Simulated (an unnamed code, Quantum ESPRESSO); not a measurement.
## CaF2 (Fluorite): third-order response

Aim: Raman and infrared lines of CaF2 (Fluorite).

Main program and level: Quantum ESPRESSO 8.0 development, patched; DFT LDA, scalar-relativistic, plane waves, PseudoDojo norm-conserving pseudopotentials.

**Measured values to reproduce.**

“Microwave characterisation of CaF2 at cryogenic temperatures using a dielectric resonator technique” (2012, arxiv:1209.0110) reports for CaF2, fluorite, by TE011 dielectric resonator (Bridgman-grown crystal machined into a cylinder, 81 K): static dielectric constant (real relative permittivity at 29.25 GHz, 81 K) 6.505 ± 0.026 [Microwave value at 29.25 GHz; uncertainty dominated by sample dimensions].

Most raw output is cut from this account.

## (1) The starting structure

Symmetry: Fm-3m, No. 225, cubic system. Conventional cell: a = 5.462 Å, b = 5.462 Å, c = 5.462 Å, α = 90.00°, β = 90.00°, γ = 90.00°. Nearest to Ca lie 8 F at 2.37 Å. Nearest to F lie 4 Ca at 2.37 Å. Farther neighbours and most contacts between anions are not listed.

## (2) A probe with smearing

A cheap run with smearing and empty bands tells whether the crystal has a gap, which decides between fixed occupations and smearing later on.

Input file probe.in:

```
&CONTROL
  calculation = 'scf'
  prefix      = 'x'
  outdir      = './tmp'
  pseudo_dir  = './pseudo'
  tprnfor     = .true.
  tstress     = .true.
  verbosity   = 'high'
/
&SYSTEM
  ibrav       = 0
  nat         = 3
  ntyp        = 2
  ecutwfc     = 84.0
  occupations = 'smearing'
  smearing    = 'gaussian'
  degauss     = 0.01
/
&ELECTRONS
  conv_thr         = 1.0d-07
  mixing_beta      = 0.7
  electron_maxstep = 100
/
ATOMIC_SPECIES
 Ca     40.0780  Ca.upf
 F      18.9984  F.upf
CELL_PARAMETERS angstrom
    -2.731000000    0.000000000    2.731000000
     0.000000000    2.731000000    2.731000000
    -2.731000000    2.731000000    0.000000000
ATOMIC_POSITIONS crystal
 Ca     0.000000000   0.000000000   0.000000000
 F      0.750000000   0.750000000   0.750000000
 F      0.250000000   0.250000000   0.250000000
K_POINTS automatic
 6 6 6 0 0 0
```

On the command line:

```
OMP_NUM_THREADS=1 mpirun -n 2 pw.x -nk 2 -in probe.in > probe.out
```

On 2 MPI ranks of AMD EPYC 9R14 (Zen 4), shared host.

Read from the output:

| Property | Result |
| --- | --- |
| volume per atom | 13.58 Å³ |
| pressure | -6.745 GPa |
| gap on the k-mesh | 6.947 eV |

A gap of 6.9 eV opens on this mesh, so the crystal is taken as an insulator; the start stands at -6.7 GPa.

## (3) Relaxation

The relaxation runs at a cutoff a fifth above that of the response, since stress converges more slowly with the basis than frequencies do. Forces and stress are brought to rest with tight thresholds.

Input file relax.in:

```
&CONTROL
  calculation   = 'vc-relax'
  prefix        = 'x'
  outdir        = './tmp'
  pseudo_dir    = './pseudo'
  tprnfor       = .true.
  tstress       = .true.
  forc_conv_thr = 2.0d-05
  etot_conv_thr = 1.0d-07
  nstep         = 40
/
&SYSTEM
  ibrav       = 0
  nat         = 3
  ntyp        = 2
  ecutwfc     = 101
  occupations = 'fixed'
  nbnd        = 14
/
&ELECTRONS
  conv_thr         = 1.0d-11
  mixing_beta      = 0.7
  electron_maxstep = 100
/
&IONS
/
&CELL
  press_conv_thr = 0.2
/
ATOMIC_SPECIES
 Ca     40.0780  Ca.upf
 F      18.9984  F.upf
CELL_PARAMETERS angstrom
    -2.731000000    0.000000000    2.731000000
     0.000000000    2.731000000    2.731000000
    -2.731000000    2.731000000    0.000000000
ATOMIC_POSITIONS crystal
 Ca     0.000000000   0.000000000   0.000000000
 F      0.750000000   0.750000000   0.750000000
 F      0.250000000   0.250000000   0.250000000
K_POINTS automatic
 6 6 6 0 0 0
```

On the command line:

```
OMP_NUM_THREADS=1 mpirun -n 2 pw.x -nk 2 -in relax.in > relax.out
```

Relaxation path:

| step | energy less that of the first step (eV) | largest force (eV/Å) | pressure (GPa) | volume (Å³) |
| --- | --- | --- | --- | --- |
| 1 | 0.0000 | 0.0000 | -6.71 | 40.74 |
| 2 | -0.0467 | 0.0000 | -4.09 | 39.36 |
| 3 | -0.0689 | 0.0000 | 0.72 | 37.39 |
| 4 | -0.0695 | 0.0000 | -0.06 | 37.67 |
| 5 | -0.0695 | 0.0000 | 0.00 | 37.65 |
| 6 | -0.0695 | 0.0000 | 0.00 | 37.65 |
| 7 | -0.0693 | 0.0000 | -0.01 | 37.65 |

| conventional cell, symmetrised | before | after | change |
| --- | --- | --- | --- |
| a (Å) | 5.462 | 5.320 | -2.6 % |
| b (Å) | 5.462 | 5.320 | -2.6 % |
| c (Å) | 5.462 | 5.320 | -2.6 % |
| volume (Å³/atom) | 13.58 | 12.55 | -7.6 % |

Final coordinates:

```xyz
3
Lattice="-2.6602 0.0000 2.6602 0.0000 2.6602 2.6602 -2.6602 2.6602 0.0000" Properties=species:S:1:pos:R:3 pbc="T T T"
Ca    0.0000    0.0000    0.0000
F    -3.9903    3.9903    3.9903
F    -1.3301    1.3301    1.3301
```

The last row of the table of steps is pw.x's closing run on a basis chosen anew for the final cell, so its energy can jump.

Read from the output:

- volume per atom: 12.55 Å³
- pressure: -0.008 GPa
- gap on the k-mesh: 7.427 eV

The volume changes by -7.6 % from the cell with which this run began.

## (4) Self-consistent run for the response

The response is built on this ground state, so it is converged far tighter than an energy would need. With a gap, occupations are fixed, which also allows the response to an electric field.

Input file scf.in:

```
&CONTROL
  calculation = 'scf'
  prefix      = 'x'
  outdir      = './tmp'
  pseudo_dir  = './pseudo'
  tprnfor     = .true.
  tstress     = .true.
/
&SYSTEM
  ibrav       = 0
  nat         = 3
  ntyp        = 2
  ecutwfc     = 84.0
  occupations = 'fixed'
  nbnd        = 14
/
&ELECTRONS
  conv_thr         = 1.0d-12
  mixing_beta      = 0.7
  electron_maxstep = 100
/
ATOMIC_SPECIES
 Ca     40.0780  Ca.upf
 F      18.9984  F.upf
CELL_PARAMETERS angstrom
    -2.660210979    0.000000000    2.660210979
     0.000000000    2.660210979    2.660210979
    -2.660210979    2.660210979    0.000000000
ATOMIC_POSITIONS crystal
 Ca     0.000000000   0.000000000   0.000000000
 F      0.750000000   0.750000000   0.750000000
 F      0.250000000   0.250000000   0.250000000
K_POINTS automatic
 8 8 8 0 0 0
```

On the command line:

```
OMP_NUM_THREADS=1 mpirun -n 2 pw.x -nk 2 -in scf.in > scf.out
```

Read from the output:

| Property | Result |
| --- | --- |
| pressure | -0.01100 GPa |

The cell stands at -0.011 GPa, close enough for phonons.

## (5) Zone-centre response

At q = 0 one unit cell holds all displacements; symmetry groups them into irreducible representations that are solved one by one. The response to a field gives ε∞ and the Born charges, which polar modes need. Third-order response adds the Raman tensors.

Input file ph.in:

```
phonons
&INPUTPH
  prefix = 'x'
  outdir = './tmp'
  fildyn = 'g.dyn'
  tr2_ph = 1.0d-18
  epsil  = .true.
  lraman = .true.
  elop   = .true.
/
0.000000000000 0.000000000000 0.000000000000
```

On the command line:

```
OMP_NUM_THREADS=1 mpirun -n 2 ph.x -nk 2 -in ph.in > ph.out
```

This step gave:

* miss of the charge sum rule: 1.30e-4 e
* largest acoustic frequency at the zone centre before the sum rule: -1.72 cm⁻¹
* highest optical zone-centre mode (no LO-TO term): 339.6 cm⁻¹
* lowest optical zone-centre mode: 278.8 cm⁻¹
* mean high-frequency dielectric constant: 2.365
* largest Born charge in size (third of the trace): 2.382 e

Born charge (rows field, columns displacement), before the sum rule (e), principal values of the symmetric part by kind of site:

| atom | atoms with these values | low | middle | high | mean |
| --- | --- | --- | --- | --- | --- |
| Ca1 | 1 | 2.38 | 2.38 | 2.38 | 2.38 |
| F2 | 2 | -1.19 | -1.19 | -1.19 | -1.19 |

In full for Ca1:

```
2.38 0.00 0.00
0.00 2.38 0.00
0.00 0.00 2.38
```

High-frequency dielectric tensor:

```
2.36 0.00 0.00
0.00 2.36 0.00
0.00 0.00 2.36
```

The acoustic modes at Γ come out as far as 1.7 cm⁻¹ from zero, where they should vanish, a small numerical error; the Born charges miss their sum rule by 1.3e-4 e, which is good.

## (6) Modes with the sum rule

A rigid shift of the crystal must cost nothing, but grids and finite bases break this; the acoustic sum rule is imposed before the matrix is diagonalised again. With Born charges the intensities follow, and the static dielectric tensor.

Input file dynmat.in:

```
&INPUT
  fildyn = 'g.dyn'
  asr    = 'simple'
  fileig = 'dynmat.eig'
  lperm  = .true.
/
```

On the command line:

```
dynmat.x -in dynmat.in > dynmat.out
```

Read from the output:

```
mean static dielectric constant : 7.255
```

Unit eigenvectors of the mass-weighted matrix after the sum rule; no LO-TO term. The modes at Γ (shares of kinetic energy by element, %):

| mode | frequency (cm⁻¹) | symmetry | Ca % | F % |
| --- | --- | --- | --- | --- |
| 1 | 0.0 | acoustic | 51 | 49 |
| 2 | 0.0 | acoustic | 51 | 49 |
| 3 | 0.0 | acoustic | 51 | 49 |
| 4 | 278.8 | T1u | 49 | 51 |
| 5 | 278.8 | T1u | 49 | 51 |
| 6 | 278.8 | T1u | 49 | 51 |
| 7 | 339.6 | T2g | 0 | 100 |
| 8 | 339.6 | T2g | 0 | 100 |
| 9 | 339.6 | T2g | 0 | 100 |

Displacements in mode 6 (278.8 cm⁻¹), the largest set to 1:
```
Ca1 -0.07 -0.07  0.95
F2   0.07  0.07 -1.00
F3   0.07  0.07 -1.00
```

Displacements in mode 8 (339.6 cm⁻¹), the largest set to 1:
```
Ca1  0.00  0.00  0.00
F2   1.00 -0.51  0.00
F3  -1.00  0.51  0.00
```

Degenerate modes summed, no LO-TO term. Lines of the infrared spectrum (strongest = 100):

| position (cm⁻¹) | lines merged | label | IR intensity, relative |
| --- | --- | --- | --- |
| 279 | 3 | T1u | 100 |
| 340 | 3 | T2g | 0.0 |

Degenerate modes summed. Raman lines, with heights relative to the strongest:

| position (cm⁻¹) | lines merged | label | Raman activity, relative |
| --- | --- | --- | --- |
| 279 | 3 | T1u | 0.0 |
| 340 | 3 | T2g | 100 |

Static dielectric tensor (ions relaxed, fixed cell):

```
7.26 0.00 0.00
0.00 7.26 0.00
0.00 0.00 7.26
```

The rule moves no optical mode by more than 0.1 cm⁻¹.

## (7) Sum rules set otherwise: a sum rule for molecules or wires on a crystal

This rule also removes rotations, which suits wires and not a crystal; it is tried to see the harm.

Input file dynmat.in:

```
&INPUT
  fildyn = 'g.dyn'
  asr    = 'one-dim'
  fileig = 'dynmat.eig'
  lperm  = .true.
/
```

On the command line:

```
dynmat.x -in dynmat.in > dynmat.out
```

The program raised no error, yet the settings are not those of a careful run.

The fault: a sum rule for molecules or wires on a crystal; 1 optical mode is projected out to zero frequency, as if it were a rotation.

For a crystal the rule has to be 'simple' or 'crystal'.

Zone-centre frequencies as printed; negative means imaginary. Modes:

| mode | frequency (cm⁻¹) |
| --- | --- |
| 1 | 0 |
| 2 | 0 |
| 3 | 0 |
| 4 | 0 |
| 5 | 278.8 |
| 6 | 278.8 |
| 7 | 278.8 |
| 8 | 339.6 |
| 9 | 339.6 |

## (8) Sum rules set otherwise (asr crystal)

The rule can be imposed in more than one way; the choices should agree where the raw error is small.

Input file dynmat.in:

```
&INPUT
  fildyn = 'g.dyn'
  asr    = 'crystal'
  fileig = 'dynmat.eig'
  lperm  = .true.
/
```

On the command line:

```
dynmat.x -in dynmat.in > dynmat.out
```

Zone-centre frequencies as printed; negative means imaginary. Modes:

| mode | frequency (cm⁻¹) |
| --- | --- |
| 1 | 0 |
| 2 | 0 |
| 3 | 0 |
| 4 | 278.8 |
| 5 | 278.8 |
| 6 | 278.8 |
| 7 | 339.6 |
| 8 | 339.6 |
| 9 | 339.6 |

Against the first rule no mode moves by more than 0.1 cm⁻¹.

## (9) The LO-TO splitting (1 0 0)

A longitudinal polar mode sets up a macroscopic field that stiffens it; the term hangs on the direction from which q goes to zero.

Input file dynmat.in:

```
&INPUT
  fildyn = 'g.dyn'
  asr    = 'simple'
  fileig = 'dynmat.eig'
  q(1)   = 1.0
  q(2)   = 0.0
  q(3)   = 0.0
/
```

On the command line:

```
dynmat.x -in dynmat.in > dynmat.out
```

This step gave:

```
highest mode moved by the LO-TO term : 488.4 cm⁻¹
```

Zone-centre frequencies as printed; negative means imaginary. Modes:

| mode | frequency (cm⁻¹) |
| --- | --- |
| 1 | 0 |
| 2 | 0 |
| 3 | 0 |
| 4 | 278.8 |
| 5 | 278.8 |
| 6 | 339.6 |
| 7 | 339.6 |
| 8 | 339.6 |
| 9 | 488.4 |

The field moves one mode, from 279 to 488 cm⁻¹; the others stay.

## (10) The same in the unnamed code

A second program on the same cell, potentials, cutoff and meshes tests the implementation of the phonon response, not its convergence. Its field response is summed in its own way. Its k mesh is centred on Γ.

This step: DFT LDA, scalar-relativistic, plane waves, PseudoDojo norm-conserving pseudopotentials (unnamed code).

Input file input.yaml:

```yaml
crystal:
  lattice:
    - [-2.660210979, 0.0, 2.660210979]
    - [0.0, 2.660210979, 2.660210979]
    - [-2.660210979, 2.660210979, 0.0]
  atoms:
    - { symbol: Ca, position: [0.0, 0.0, 0.0] }
    - { symbol: F, position: [0.75, 0.75, 0.75] }
    - { symbol: F, position: [0.25, 0.25, 0.25] }
kpoints:
  mp_grid: { grid: [8, 8, 8] }
hamiltonian:
  xc: lda
  pseudopotentials: { kind: nc, accuracy: standard }
scf:
  occupations: { method: fixed }
output:
  eigenvalues: true
basis:
  ecutwfc: 1142.878
phonons:
  method: dfpt
  dielectric: true
  rigid_motions: translations
  raman: true
```

On the command line:

```
dft run input.yaml --threads 2 --pin off --max-ram 4096MiB --backend cpu --events-out ev --progress --plain --runs-dir out
```

Wall time 2.6 min (2 threads); peak memory 1.1 GiB; 5.2 min of CPU time.

Numbers from this step:

```yaml
sum_rule_residual_before_enforcement: 5.92e-5 eV/Å²
miss_of_the_charge_sum_rule: 1.12e-5 e
mean_static_dielectric_constant: 7.256
```

Transverse modes. Infrared lines, with heights relative to the strongest:

| position (cm⁻¹) | label | IR intensity ((D/Å)²/amu), degenerate modes summed, relative |
| --- | --- | --- |
| 279 | T1u | 100 |
| 340 | T2g | 0.0 |

Activity x (w_L - w)^4 (n + 1)/w, 532 nm, 300 K. Raman lines, with heights relative to the strongest:

| position (cm⁻¹) | label | Stokes intensity, strongest 100 |
| --- | --- | --- |
| 279 | T1u | 0.0 |
| 340 | T2g | 100 |

## (11) The two compared: QE PseudoDojo and the unnamed code, PseudoDojo

Numbers from this step:

```yaml
root_mean_square_difference: 0.05 cm⁻¹
largest_difference: 0.07 cm⁻¹
```

Frequencies side by side, by row:

| q (reciprocal lattice) | mode | QE PseudoDojo (cm⁻¹) | unnamed code, PseudoDojo (cm⁻¹) |
| --- | --- | --- | --- |
| 0 0 0 | 1 | 0 | 0 |
| 0 0 0 | 2 | 0 | 0 |
| 0 0 0 | 3 | 0 | 0 |
| 0 0 0 | 4 | 278.8 | 278.8 |
| 0 0 0 | 5 | 278.8 | 278.8 |
| 0 0 0 | 6 | 278.8 | 278.8 |
| 0 0 0 | 7 | 339.6 | 339.6 |
| 0 0 0 | 8 | 339.6 | 339.6 |
| 0 0 0 | 9 | 339.6 | 339.6 |

The two runs side by side. Further quantities:

| quantity | QE PseudoDojo | unnamed code, PseudoDojo |
| --- | --- | --- |
| mean ε∞ | 2.365 | 2.365 |
| largest Born charge in size (e; the first before, the second after the charge sum rule) | 2.382 | 2.382 |
| summed IR intensity ((D/Å)²/amu) | 20.14 | 20.14 |
| summed Raman activity (Å⁴/amu) | 2.85 | 2.85 |

At the zone centre the largest difference (acoustic modes at Γ apart) is 0.02 % of the highest mode.

## (12) Summary of results

```yaml
space_group_after_relaxation: Fm-3m
volume_per_atom: 12.6 Å³
gap_on_the_k_mesh: 7.43 eV
highest_optical_zone_centre_mode_no_lo_to_term: 339.6 cm⁻¹
lowest_optical_zone_centre_mode: 278.8 cm⁻¹
highest_mode_moved_by_the_lo_to_term: 488.4 cm⁻¹
mean_high_frequency_dielectric_constant: 2.36
largest_born_charge_in_size_third_of_the_trace: 2.38 e
mean_static_dielectric_constant: 7.26
imaginary_optical_modes_at_the_zone_centre_no_q_mesh_in_this_session: none
largest_difference_from_dft_pseudodojo: 0.07 cm⁻¹
```

**Reading.** The largest Raman activity of CaF2 (Fluorite) lies at 340 cm⁻¹ and the strongest infrared line at 279 cm⁻¹ (transverse modes). At the LDA level the optical modes of CaF2 (Fluorite) at the zone centre (no LO-TO term) run from 279 to 340 cm⁻¹. Along the directions run, the highest mode that the macroscopic field moves lies at 488 cm⁻¹. Lattice motion raises the mean dielectric constant from 2.365 to 7.255. The Born charge of Ca is 2.382 e against a formal charge of +2, somewhat above it. Of the 6 optical modes, 3 are infrared active alone and 3 are Raman active alone; inversion symmetry keeps the two sets apart. QE PseudoDojo and the unnamed code, PseudoDojo agree to 0.07 cm⁻¹ (0.02 % of the highest mode compared) on all solved modes but the acoustic ones at Γ, without the LO-TO term. These are harmonic frequencies at zero temperature: anharmonic shifts and linewidths and thermal expansion are left out. The build is a development version in which the Raman tensors of release 7.5 are mended; dynmat.x leaves out the electro-optic term of LO lines.

Computed beside measured:

| quantity | measured | LDA PseudoDojo norm-conserving, Quantum ESPRESSO | LDA PseudoDojo norm-conserving |
| --- | --- | --- | --- |
| static dielectric constant (mean of the tensor) | 6.505 | 7.26 (+11.5 %) | 7.26 (+11.5 %) |

Measured values from arxiv:1209.0110 (2012).

Verdict: The static dielectric constant is off by +11.5 % at LDA PseudoDojo norm-conserving, Quantum ESPRESSO: fair agreement. The grades are ours: good and fair within 10 and 25 % for the static dielectric constant. For static dielectric constant the calculation has a static lattice, without zero-point motion or thermal expansion (measured at up to 81 K).

[Host names and launcher messages were left out of these logs when they were recorded.]

[Logs are printed without paths, hosts, clocks, repeated set-up lines and the standing remarks that a program may print on its own settings, such as how far it seeks lower states.]

[Hosts, paths, dates, database ids (printed as entryN), source tags and the programs' standing remarks are cut or masked in the printed files.]
